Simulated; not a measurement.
**The complex V_O-H in CaO (Fm-3m) at charge +1**

Wanted: the geometry of V_O-H at charge +1 in CaO (Fm-3m), and the states that it brings. We take a cell of 54 host atoms with 1 O taken out and 1 H put in.

Method: plane-wave PAW DFT, r2SCAN; relaxation and single points of a defect supercell at fixed charge in a uniform background.

## 1. Starting point

The cell holds 54 atoms: 27 Ca, 26 O and 1 H. Cell: a = 10.173 Å, b = 10.173 Å, c = 10.173 Å, α = 60.0°, β = 60.0°, γ = 60.0°. It derives from CaO (space group Fm-3m). Nearest the centre at fractional (0.500, 0.500, 0.500): H54 at 0.70 Å, Ca46 at 2.40 Å, Ca34 at 2.40 Å, Ca50 at 2.40 Å, Ca28 at 2.40 Å, Ca32 at 2.40 Å, Ca44 at 2.40 Å, O22 at 3.39 Å. The cell carries charge +1.

The host's dielectric constants go in as inputs: 3.85 for the electrons alone, 16.67 with the ions, computed on the host (DFPT, PBEsol, on the r2SCAN cell), and a cell off the functional's own equilibrium shifts the ionic part.

The cell's shortest repeat is 10.2 Å.

Spin is on, and the cell's moment is fixed at 2 μB.

## 2. Relaxation, r2SCAN

Each atom starts 0.05 Å or so off its site in a random direction: a symmetric start keeps its symmetry, and would miss off-centre moves and Jahn–Teller distortions. Forces are taken at one point at (¼, ¼, ¼). The cell holds 1 electron fewer than the neutral one, with a uniform background that keeps it neutral on the whole. The moment is locked at 2 μB to get this spin state; other moments, where tried, are runs of their own.

Contents of qp1_M2.relax/input.yaml:

```yaml
crystal:
  lattice:
    - [0.0, 7.19307716, 7.19307716]
    - [7.19307716, 0.0, 7.19307716]
    - [7.19307716, 7.19307716, 0.0]
  atoms:
    - { symbol: Ca, position: [0.0, 0.0, 0.0] }
    - { symbol: O, position: [0.16666667, 0.16666667, 0.16666667] }
    - { symbol: Ca, position: [0.0, 0.0, 0.33333333] }
    - { symbol: O, position: [0.16666667, 0.16666667, 0.5] }
    - { symbol: Ca, position: [0.0, 0.0, 0.66666667] }
    - { symbol: O, position: [0.16666667, 0.16666667, 0.83333333] }
    - { symbol: Ca, position: [0.0, 0.33333333, 0.0] }
    - { symbol: O, position: [0.16666667, 0.5, 0.16666667] }
    - { symbol: Ca, position: [0.0, 0.33333333, 0.33333333] }
    - { symbol: O, position: [0.16666667, 0.5, 0.5] }
    - { symbol: Ca, position: [0.0, 0.33333333, 0.66666667] }
    - { symbol: O, position: [0.16666667, 0.5, 0.83333333] }
    - { symbol: Ca, position: [0.0, 0.66666667, 0.0] }
    - { symbol: O, position: [0.16666667, 0.83333333, 0.16666667] }
    - { symbol: Ca, position: [0.0, 0.66666667, 0.33333333] }
    - { symbol: O, position: [0.16666667, 0.83333333, 0.5] }
    - { symbol: Ca, position: [0.0, 0.66666667, 0.66666667] }
    - { symbol: O, position: [0.16666667, 0.83333333, 0.83333333] }
    - { symbol: Ca, position: [0.33333333, 0.0, 0.0] }
    - { symbol: O, position: [0.5, 0.16666667, 0.16666667] }
    - { symbol: Ca, position: [0.33333333, 0.0, 0.33333333] }
    - { symbol: O, position: [0.5, 0.16666667, 0.5] }
    - { symbol: Ca, position: [0.33333333, 0.0, 0.66666667] }
    - { symbol: O, position: [0.5, 0.16666667, 0.83333333] }
    - { symbol: Ca, position: [0.33333333, 0.33333333, 0.0] }
    - { symbol: O, position: [0.5, 0.5, 0.16666667] }
    - { symbol: Ca, position: [0.33333333, 0.33333333, 0.33333333] }
    - { symbol: Ca, position: [0.33333333, 0.33333333, 0.66666667] }
    - { symbol: O, position: [0.5, 0.5, 0.83333333] }
    - { symbol: Ca, position: [0.33333333, 0.66666667, 0.0] }
    - { symbol: O, position: [0.5, 0.83333333, 0.16666667] }
    - { symbol: Ca, position: [0.33333333, 0.66666667, 0.33333333] }
    - { symbol: O, position: [0.5, 0.83333333, 0.5] }
    - { symbol: Ca, position: [0.33333333, 0.66666667, 0.66666667] }
    - { symbol: O, position: [0.5, 0.83333333, 0.83333333] }
    - { symbol: Ca, position: [0.66666667, 0.0, 0.0] }
    - { symbol: O, position: [0.83333333, 0.16666667, 0.16666667] }
    - { symbol: Ca, position: [0.66666667, 0.0, 0.33333333] }
    - { symbol: O, position: [0.83333333, 0.16666667, 0.5] }
    - { symbol: Ca, position: [0.66666667, 0.0, 0.66666667] }
    - { symbol: O, position: [0.83333333, 0.16666667, 0.83333333] }
    - { symbol: Ca, position: [0.66666667, 0.33333333, 0.0] }
    - { symbol: O, position: [0.83333333, 0.5, 0.16666667] }
    - { symbol: Ca, position: [0.66666667, 0.33333333, 0.33333333] }
    - { symbol: O, position: [0.83333333, 0.5, 0.5] }
    - { symbol: Ca, position: [0.66666667, 0.33333333, 0.66666667] }
    - { symbol: O, position: [0.83333333, 0.5, 0.83333333] }
    - { symbol: Ca, position: [0.66666667, 0.66666667, 0.0] }
    - { symbol: O, position: [0.83333333, 0.83333333, 0.16666667] }
    - { symbol: Ca, position: [0.66666667, 0.66666667, 0.33333333] }
    - { symbol: O, position: [0.83333333, 0.83333333, 0.5] }
    - { symbol: Ca, position: [0.66666667, 0.66666667, 0.66666667] }
    - { symbol: O, position: [0.83333333, 0.83333333, 0.83333333] }
    - { symbol: H, position: [0.548786, 0.451214, 0.548786] }
  host:
    repeats: [3, 3, 3]
    atoms:
      - { symbol: Ca, position: [0.0, 0.0, 0.0] }
      - { symbol: O, position: [0.5, 0.5, 0.5] }
total_charge: 1
basis:
  ecutwfc: 500
  xc_grid: 2
hamiltonian:
  xc: r2scan
  pseudopotentials: { kind: paw, paw: { folder: soft_1 } }
kpoints:
  mp_grid: { grid: [1, 1, 1], shift: [0.25, 0.25, 0.25] }
magnetization:
  spin_polarized: true
  initial_magnetization: 2
  spin_locking: { lock_magnetization: hard }
scf:
  occupations: { method: fixed }
  max_iter: 100
output:
  forces: true
  charged_corrections:
    epsilon: 3.85
    static_epsilon: 16.67
    defect_position: [0.5, 0.5, 0.5]
relax:
  f_tol: 0.02
  max_steps: 80
  random_displacement: { amplitude: 0.05, seed: 2493 }
checkpoint:
  write: "../qp1_M2.relax.run"
  compress: false
  write_wavefunctions: true
  write_every: 100000
```

Launch:

```bash
> dft run input.yaml --threads 4 --pin off --max-ram 15073MiB --backend cpu --events-out ev --progress --plain --runs-dir out
```

Numbers of over 12 decimals in the logs are rounded to 6 here.

The program printed:

```text
[... repeated set-up lines and file paths are left out, and long positions are rounded to six places ...]
Warning: This run holds its total moment fixed (magnetization.spin_locking.lock_magnetization: hard) and mixes its density by anderson or broyden (scf.mixing.algorithm, typed or taken by auto). [...]
Engine: dft, aarch64-unknown-linux-gnu
Pseudopotentials: kind: paw
Pseudopotential: Ca, paw, valence charge 10, recommended cutoff 500 eV (meta_gga), soft_1/Ca.paw
Pseudopotential: O, paw, valence charge 6, recommended cutoff 500 eV (meta_gga), soft_1/O.paw
Pseudopotential: H, paw, valence charge 1, recommended cutoff 500 eV (meta_gga), soft_1/H.paw
Functional definition: r2SCAN
  parameter k0 = 0.174
  parameter k1 = 0.065
  parameter a1 = 4.9479
  exchange = r2scan_x(k0 = k0, k1 = k1, a1 = a1)
  correlation = r2scan_c
Crystal: 54 atoms, lattice volume = 744.345 Å³
Basis set: ecut = 500 eV, 18883 PW (Γ), exchange–correlation on 150×150×150 points (8 copies of the dense FFT grid, shifted against one another)
Bands: 268, of which v1, the nominal top of the filled ones, is band 213 counted from 1 (212 counted from 0)
Symmetry: 1 space group operations
k-points: 1
Non-local potential: Ca, projectors of the file, l = 0: 3, l = 1: 2, l = 2: 2
Non-local potential: O, projectors of the file, l = 0: 2, l = 1: 2, l = 2: 1
Non-local potential: H, projectors of the file, l = 0: 2, l = 1: 1
PAW form: soft (Blöchl's): semilocal exchange-correlation on the pseudo side does not see the compensation charge
PAW frozen core: Ca, regenerated for the run's functional (the file was generated under x = pbe(κ = 0.804, μ = 0.219515), c = pbe(β = 0.066725))
PAW frozen core: O, regenerated for the run's functional (the file was generated under x = pbe(κ = 0.804, μ = 0.219515), c = pbe(β = 0.066725))
PAW one-centre angular grid: Ca, 302 points (default); XC on 160 Gauss nodes
PAW one-centre angular grid: O, 302 points (default); XC on 160 Gauss nodes
PAW one-centre angular grid: H, 302 points (default); XC on 160 Gauss nodes
Initial density: superposition of atomic densities (chi_scale 0.1, normalization cell, long waves kept (reshape's long-wave potential 0.31 eV rms))
Starting moments: Σ|m| = 2 μB on 54 of 54 sites
Initial wavefunctions: pseudopotential atomic-orbital guess
Functional: x = r2scan, c = r2scan; τ floored in thin density (d = 2e-4 eV/Å³)
SCF iter   1: F=—  HF=-64095.902974 eV  |F-HF|=—  |Δ(HF+E_count)|=         —  Δρ=4.69e-2 (↑4.49e-2 ↓4.69e-2)  dr2=6.08e1  dr2_τ=3.28e-1  dr2_m=8.00e-2  M=2.000 μB ∫|m|=2.034 μB  β_m=1.20  ethr=3.10e-3  ⟨swp⟩=11.0  Hψ=2862  notcnv=0  defer=104
preconditioner: auto → Resta (q_TF=auto, 2.486 Å⁻¹)  ε∞=3.0  [insulator: Δε(μ)=0.032 eV  Ē_g=18.344 eV  n_scr=180 (ndim 8)  ℏωp=26.3 eV  f_vac=0.000  ε∞_Penn≈3.0]
spin=Collinear: Resta preconditioning applied to the charge; magnetization (m = ρ↑ − ρ↓) channel mixes plain (no charge-response kernel on spin).
SCF iter   2: F=—  HF=-64088.569004 eV  |F-HF|=—  |Δ(HF+E_count)|=    7.33e0  Δρ=1.97e-2 (↑1.97e-2 ↓1.96e-2)  dr2=1.32e1  dr2_τ=2.31e-1  dr2_m=1.05e-2  M=2.000 μB ∫|m|=2.157 μB  β_m=1.20  ethr=3.10e-3  ⟨swp⟩=5.5  Hψ=1200  notcnv=0  defer=104  κ⁻¹=1.0e0(r=1)
SCF iter   3: F=—  HF=-64087.678846 eV  |F-HF|=—  |Δ(HF+E_count)|=   8.90e-1  Δρ=1.24e-2 (↑1.23e-2 ↓1.24e-2)  dr2=5.36e0  dr2_τ=6.95e-2  dr2_m=2.24e-3  M=2.000 μB ∫|m|=2.180 μB  β_m=1.20  ethr=3.10e-3  ⟨swp⟩=3.0  Hψ=1037  notcnv=0  defer=106  κ⁻¹=4.1e-2(r=2)
SCF iter   4: F=—  HF=-64088.730862 eV  |F-HF|=—  |Δ(HF+E_count)|=    1.05e0  Δρ=5.09e-3 (↑4.92e-3 ↓5.09e-3)  dr2=6.48e-1  dr2_τ=1.04e-2  dr2_m=5.54e-3  M=2.000 μB ∫|m|=2.107 μB  β_m=1.20  ethr=1.26e-3  ⟨swp⟩=3.5  Hψ=1264  notcnv=0  defer=106  κ⁻¹=9.0e-3(r=3)
SCF iter   5: F=—  HF=-64088.893867 eV  |F-HF|=—  |Δ(HF+E_count)|=   1.63e-1  Δρ=3.29e-3 (↑3.29e-3 ↓3.23e-3)  dr2=2.46e-1  dr2_τ=4.65e-3  dr2_m=6.11e-4  M=2.000 μB ∫|m|=2.083 μB  β_m=1.20  ethr=1.52e-4  ⟨swp⟩=2.5  Hψ=970  notcnv=0  defer=104  κ⁻¹=2.0e-3(r=4)
SCF iter   6: F=—  HF=-64088.932742 eV  |F-HF|=—  |Δ(HF+E_count)|=   3.89e-2  Δρ=1.70e-3 (↑1.60e-3 ↓1.70e-3)  dr2=5.25e-2  dr2_τ=1.18e-3  dr2_m=7.53e-4  M=2.000 μB ∫|m|=2.089 μB  β_m=1.20  ethr=5.77e-5  ⟨swp⟩=4.0  Hψ=707  notcnv=0  defer=103  κ⁻¹=9.8e-4(r=5)
SCF iter   7: F=—  HF=-64088.954869 eV  |F-HF|=—  |Δ(HF+E_count)|=   2.21e-2  Δρ=7.67e-4 (↑7.31e-4 ↓7.67e-4)  dr2=1.68e-2  dr2_τ=2.75e-4  dr2_m=4.54e-4  M=2.000 μB ∫|m|=2.103 μB  β_m=1.20  ethr=1.23e-5  ⟨swp⟩=3.0  Hψ=740  notcnv=0  defer=106  κ⁻¹=2.5e-4(r=6)
SCF iter   8: F=—  HF=-64088.956485 eV  |F-HF|=—  |Δ(HF+E_count)|=   1.62e-3  Δρ=4.83e-4 (↑4.54e-4 ↓4.83e-4)  dr2=7.75e-3  dr2_τ=9.68e-5  dr2_m=9.46e-5  M=2.000 μB ∫|m|=2.104 μB  β_m=1.20  ethr=3.94e-6  ⟨swp⟩=2.5  Hψ=604  notcnv=0  defer=106  κ⁻¹=6.6e-5(r=7)
SCF iter   9: F=—  HF=-64088.958646 eV  |F-HF|=—  |Δ(HF+E_count)|=   2.16e-3  Δρ=3.01e-4 (↑2.30e-4 ↓3.01e-4)  dr2=1.60e-3  dr2_τ=3.08e-5  dr2_m=7.03e-5  M=2.000 μB ∫|m|=2.101 μB  β_m=1.20  ethr=1.82e-6  ⟨swp⟩=4.0  Hψ=846  notcnv=0  defer=106  κ⁻¹=1.8e-5(r=8)
SCF iter  10: F=—  HF=-64088.959162 eV  |F-HF|=—  |Δ(HF+E_count)|=   5.16e-4  Δρ=1.50e-4 (↑1.19e-4 ↓1.50e-4)  dr2=3.10e-4  dr2_τ=9.15e-6  dr2_m=1.52e-5  M=2.000 μB ∫|m|=2.099 μB  β_m=1.20  ethr=3.75e-7  ⟨swp⟩=2.5  Hψ=774  notcnv=0  defer=106  κ⁻¹=5.3e-5(r=8)
SCF iter  11: F=—  HF=-64088.959281 eV  |F-HF|=—  |Δ(HF+E_count)|=   1.20e-4  Δρ=9.73e-5 (↑8.77e-5 ↓9.73e-5)  dr2=1.12e-4  dr2_τ=3.97e-6  dr2_m=1.47e-6  M=2.000 μB ∫|m|=2.098 μB  β_m=1.20  ethr=7.29e-8  ⟨swp⟩=3.0  Hψ=641  notcnv=0  defer=106  κ⁻¹=2.0e-5(r=8)
SCF iter  12: F=—  HF=-64088.959362 eV  |F-HF|=—  |Δ(HF+E_count)|=   8.07e-5  Δρ=6.44e-5 (↑5.23e-5 ↓6.44e-5)  dr2=4.45e-5  dr2_τ=1.33e-6  dr2_m=1.41e-6  M=2.000 μB ∫|m|=2.098 μB  β_m=1.20  ethr=2.63e-8  ⟨swp⟩=3.0  Hψ=608  notcnv=0  defer=106  κ⁻¹=5.0e-5(r=8)
SCF iter  13: F=—  HF=-64088.959385 eV  |F-HF|=—  |Δ(HF+E_count)|=   2.31e-5  Δρ=4.00e-5 (↑3.07e-5 ↓4.00e-5)  dr2=1.86e-5  dr2_τ=3.55e-7  dr2_m=5.76e-7  M=2.000 μB ∫|m|=2.098 μB  β_m=1.20  ethr=1.05e-8  ⟨swp⟩=3.0  Hψ=621  notcnv=0  defer=106  κ⁻¹=5.2e-5(r=8)
SCF iter  14: F=—  HF=-64088.959391 eV  |F-HF|=—  |Δ(HF+E_count)|=   6.12e-6  Δρ=2.76e-5 (↑2.03e-5 ↓2.76e-5)  dr2=1.02e-5  dr2_τ=1.08e-7  dr2_m=1.88e-7  M=2.000 μB ∫|m|=2.098 μB  β_m=1.20  ethr=2.35e-9  ⟨swp⟩=5.0  Hψ=1165  notcnv=0  κ⁻¹=5.7e-5(r=8)
SCF iter  15: F=—  HF=-64088.959393 eV  |F-HF|=—  |Δ(HF+E_count)|=   2.21e-6  Δρ=1.81e-5 (↑1.22e-5 ↓1.81e-5)  dr2=4.13e-6  dr2_τ=3.22e-8  dr2_m=1.20e-7  M=2.000 μB ∫|m|=2.098 μB  β_m=1.20  ethr=2.35e-9  ⟨swp⟩=4.0  Hψ=1159  notcnv=0  κ⁻¹=8.7e-5(r=8)
[...]
SCF iter   7: F=—  HF=-64090.641521 eV  |F-HF|=—  |Δ(HF+E_count)|=   5.07e-6  Δρ=1.73e-5 (↑7.39e-6 ↓1.73e-5)  dr2=2.61e-6  dr2_τ=3.31e-8  dr2_m=2.64e-7  M=2.000 μB ∫|m|=2.042 μB  β_m=1.20  ethr=1.36e-9  ⟨swp⟩=3.0  Hψ=909  notcnv=0  defer=98  κ⁻¹=6.2e-4(r=6)
SCF iter   8: F=—  HF=-64090.641522 eV  |F-HF|=—  |Δ(HF+E_count)|=   9.74e-7  Δρ=1.22e-5 (↑6.37e-6 ↓1.22e-5)  dr2=1.49e-6  dr2_τ=1.45e-8  dr2_m=9.07e-8  M=2.000 μB ∫|m|=2.042 μB  β_m=1.20  ethr=6.13e-10  ⟨swp⟩=2.0  Hψ=720  notcnv=0  defer=98  κ⁻¹=6.0e-4(r=7)
SCF iter   9: F=—  HF=-64090.641523 eV  |F-HF|=—  |Δ(HF+E_count)|=   9.03e-7  Δρ=7.09e-6 (↑5.14e-6 ↓7.09e-6)  dr2=6.46e-7  dr2_τ=7.66e-9  dr2_m=1.57e-8  M=2.000 μB ∫|m|=2.042 μB  β_m=1.20  ethr=3.49e-10  ⟨swp⟩=3.0  Hψ=934  notcnv=0  defer=98  κ⁻¹=3.2e-4(r=8)
SCF iter  10: F=—  HF=-64090.641523 eV  |F-HF|=—  |Δ(HF+E_count)|=   8.78e-8  Δρ=3.31e-6 (↑3.26e-6 ↓3.31e-6)  dr2=1.65e-7  dr2_τ=3.05e-9  dr2_m=1.39e-8  M=2.000 μB ∫|m|=2.042 μB  β_m=1.20  ethr=1.52e-10  ⟨swp⟩=3.0  Hψ=928  notcnv=0  defer=98  κ⁻¹=1.4e-3(r=8)
SCF iter  11: F=—  HF=-64090.641523 eV  |F-HF|=—  |Δ(HF+E_count)|=   6.25e-8  Δρ=1.53e-6 (↑1.53e-6 ↓1.46e-6)  dr2=3.63e-8  dr2_τ=7.14e-10  dr2_m=5.14e-9  M=2.000 μB ∫|m|=2.042 μB  β_m=1.20  ethr=2.35e-11  ⟨swp⟩=3.5  Hψ=1343  notcnv=0  κ⁻¹=3.4e-3(r=8)
SCF iter  12: F=—  HF=-64090.641523 eV  |F-HF|=—  |Δ(HF+E_count)|=   3.80e-8  Δρ=8.48e-7 (↑8.39e-7 ↓8.48e-7)  dr2=1.31e-8  dr2_τ=2.36e-10  dr2_m=1.14e-9  M=2.000 μB ∫|m|=2.042 μB  β_m=1.20  ethr=8.51e-12  ⟨swp⟩=3.5  Hψ=1263  notcnv=0  κ⁻¹=2.0e-3(r=8)
SCF iter  13: F=-64090.641523 eV  HF=-64090.641523 eV  |F-HF|=5.75e-10  |Δ(HF+E_count)|=   9.28e-9  Δρ=5.87e-7 (↑4.66e-7 ↓5.87e-7)  dr2=4.43e-9  dr2_τ=9.04e-11  dr2_m=3.52e-10  M=2.000 μB ∫|m|=2.042 μB  ethr=3.08e-12  ⟨swp⟩=3.0  Hψ=1152  notcnv=0
SCF 12 converged in 13 iterations: F = -64090.641523 eV  dr2 = 4.43e-9
relax step  12: F+E_penalty+E_count = -64090.64152350 eV  Δ(F+E_penalty+E_count) = -1.308e-5 eV  max|allowed force component| = 1.934e-3 eV/Å  Δτ_max = 0.0007 Å  (13 SCF iters, accepted)
NSCF: frozen V_eff on 1 k-points
the band table was solved once a step of the walk had ended and its energy, with any forces and stress, was formed, with the checks that follow a solve (2468 applications of the Hamiltonian). They found nothing against the state; [...]
iter 1 solved again at ethr=1.03e-12 eV; its pass at ethr=3.10e-3 eV (dr2=4.41e-9 eV) is discarded
SCF iter   1: F=—  HF=-64090.641523 eV  |F-HF|=—  |Δ(HF+E_count)|=         —  Δρ=5.88e-7 (↑4.66e-7 ↓5.88e-7)  dr2=4.43e-9  dr2_τ=9.08e-11  dr2_m=3.56e-10  M=2.000 μB ∫|m|=2.042 μB  β_m=1.20  ethr=1.03e-12  ⟨swp⟩=2.0  Hψ=1919  notcnv=0
SCF iter   2: F=-64090.641523 eV  HF=-64090.641523 eV  |F-HF|=8.66e-10  |Δ(HF+E_count)|=  5.17e-10  Δρ=6.35e-7 (↑3.90e-7 ↓6.35e-7)  dr2=4.02e-9  dr2_τ=5.11e-11  dr2_m=3.05e-10  M=2.000 μB ∫|m|=2.042 μB  ethr=1.03e-12  ⟨swp⟩=2.0  Hψ=917  notcnv=0
SCF 13 converged in 2 iterations: F = -64090.641523 eV  dr2 = 4.02e-9
NSCF: frozen V_eff on 1 k-points
the band table was solved once a step of the walk had ended and its energy, with any forces and stress, was formed, with the checks that follow a solve (1734 applications of the Hamiltonian). They found nothing against the state; [...]
SCF converged after 2 iterations
Stability not checked: this state was not tested for a lower state beside it, because the mixer in use, unlike msr1, does not test its closes by its own steps (another_mixer; see scf.mixing.algorithm and scf.lower_state_search)
Magnetization: 2.0000 μB (214.0000 up, 212.0000 down)
Absolute magnetization: 2.0487 μB (∫|ρ↑−ρ↓|, with the PAW one-centre terms)
Spin contamination: 0.0015 ħ² per cell (⟨S²⟩ above its minimum at these occupations)
Per-site moments (μB) at R_I (Å): [(0.020441, 0.991327), (0.055853, 0.986560), (0.012670, 0.986098), [... 51 left out ...]
Free energy (F): -64090.641523 eV
Harris-Foulkes:  -64090.641523 eV  (|F-HF|=8.66e-10)
Internal energy: -64090.641523 eV  (E = F + TS)
E sigma→0 (E₀):  -64090.641523 eV
Fermi energy:    9.624941 (↑ 11.991784, ↓ 7.209897) eV
--- Per-component energies (eV) ---
  E_band       = -3077.266785
  E_kinetic    = 11355.154659
  E_local      = -24124.660540  (includes V_loc(G=0)·N_el)
  E_nonlocal   = 3762.825525
  E_hartree    = 8050.064910
  E_xc         = -5331.717717
  E_vxc        = -7590.671007  (∫ρ·V_xc dr)
  E_paw        = -27800.791957  (= ΣΔE_a)
  E_vpaw       = -3045.932936  (= ΣTr[D̂ρ^β])
  E_aug_tail   = 0.006829  (compensation charges beyond the density's cutoff)
  E_vtau       = 465.880846  (kinetic-family band-sum trace: ∫τ·v_τ [+ j·A + Jᵃ·Aᵃ] dr)
  E_ewald      = -29994.734793
  E_core_change = -6.788439  (= ΣΔE_core)
  E_smearing   = -0.000000  (= −TS)
  E_closure    = -0.000000  (closes the sum)
  E_deformation_potential = 19.228281  (in the stress; not in F)
  Σ components = -64090.641523   (vs F -64090.641523, Δ=0.00e0)
--- Forces (eV/Å), atoms counted from 1 ---
  atom   1  Ca     0.00025795     0.00184771     0.00092690
  atom   2  O      0.00051013     0.00220577     0.00089961
  [... 9 atoms left out ...]
  atom  12  O     -0.00136209     0.00217297     0.00121592
  [... 15 atoms left out ...]
  atom  28  Ca    -0.00016279     0.00185195     0.00201777
  atom  29  O     -0.00018255     0.00141523     0.00126655
  [... 1 atom left out ...]
  atom  31  O     -0.00072301     0.00170546    -0.00045224
  atom  32  Ca    -0.00118207     0.00229716     0.00003372
  [... 1 atom left out ...]
  atom  34  Ca    -0.00026192     0.00212392     0.00082741
  [... 9 atoms left out ...]
  atom  44  Ca     0.00027340     0.00129860     0.00104923
  [... 1 atom left out ...]
  atom  46  Ca    -0.00061126     0.00099463     0.00123984
  [... 3 atoms left out ...]
  atom  50  Ca    -0.00084101     0.00217843     0.00104853
  [... 3 atoms left out ...]
  atom  54  H     -0.00098733     0.00202964     0.00032174
  max |Σ_I F_I| component: 9.12e-2 eV/Å
--- Charged-cell corrections in eV (Makov–Payne, q = +1.000 e, ε = 16.670) ---
  F (periodic)     = -64090.641523  (uncorrected; the corrections below are reported, never added to it)
  E_corr1          = +0.137647  (monopole, q²α_M/2εL)
  F Makov-Payne    = -64090.503876  (F + E_corr1; no measured alignment; for a localised charge, not one spread in a band: unchecked)
  no potential alignment in this run, which stands beside a crystal: run the host's input off dft write-host-input, and read the two finished runs by dft place-levels (neither reads a slab, a wire or a sheet, whose cell leaves a vacuum)
--- Band table (eV) ---
  k-point 0 ↑: bands = ["-31.6890", "-31.6693", "-31.6549", "-31.6528", [... 260 left out ...] "15.7740", "15.8128", "15.8156", "15.8625"]
  k-point 0 ↓: bands = ["-31.6638", "-31.6444", "-31.6286", "-31.6264", [... 260 left out ...] "15.8104", "15.8554", "15.8563", "15.8953"]
--- Relaxed structure (12 steps of the walk, 11 accepted, 0 SCFs on fresh bases) ---
  F+E_penalty+E_count = -64090.64152350 eV   max|allowed force component| = 1.934e-3 eV/Å
  atoms:
    - { symbol: Ca, position: [0.001293, -0.000851, 0.000481] }
    - { symbol: O, position: [0.167780, 0.166069, 0.167393] }
    [... 9 atoms left out ...]
    - { symbol: O, position: [0.170438, 0.499313, 0.831346] }
    [... 15 atoms left out ...]
    - { symbol: Ca, position: [0.328617, 0.326190, 0.672769] }
    - { symbol: O, position: [0.501104, 0.499207, 0.832572] }
    [... 1 atom left out ...]
    - { symbol: O, position: [0.501263, 0.830273, 0.169378] }
    - { symbol: Ca, position: [0.328595, 0.671466, 0.327516] }
    [... 1 atom left out ...]
    - { symbol: Ca, position: [0.329197, 0.671951, 0.673251] }
    [... 9 atoms left out ...]
    - { symbol: Ca, position: [0.673359, 0.326332, 0.327710] }
    [... 1 atom left out ...]
    - { symbol: Ca, position: [0.673949, 0.326834, 0.673456] }
    [... 3 atoms left out ...]
    - { symbol: Ca, position: [0.673908, 0.672089, 0.328222] }
    [... 3 atoms left out ...]
    - { symbol: H, position: [0.501133, 0.499273, 0.500455] }
```

Run time: 8.3 min. Hardware: 4 threads of Arm Neoverse V2, shared host; peak memory 3.2 GiB.

(Part 1 of 2 ends here.)

[Logs are printed without paths, hosts, clocks, repeated set-up lines and the standing remarks that a program may print on its own settings, such as how far it seeks lower states.]

[Hosts, paths, dates, database ids (printed as entryN), source tags and the programs' standing remarks are cut or masked in the printed files.]

[A defect's name tells the site on which it was built; relaxed atoms can leave that site.]

[For some hosts the program warned that the k-mesh of the response run may be too coarse for force constants and the static dielectric constant; such warnings are not shown here.]
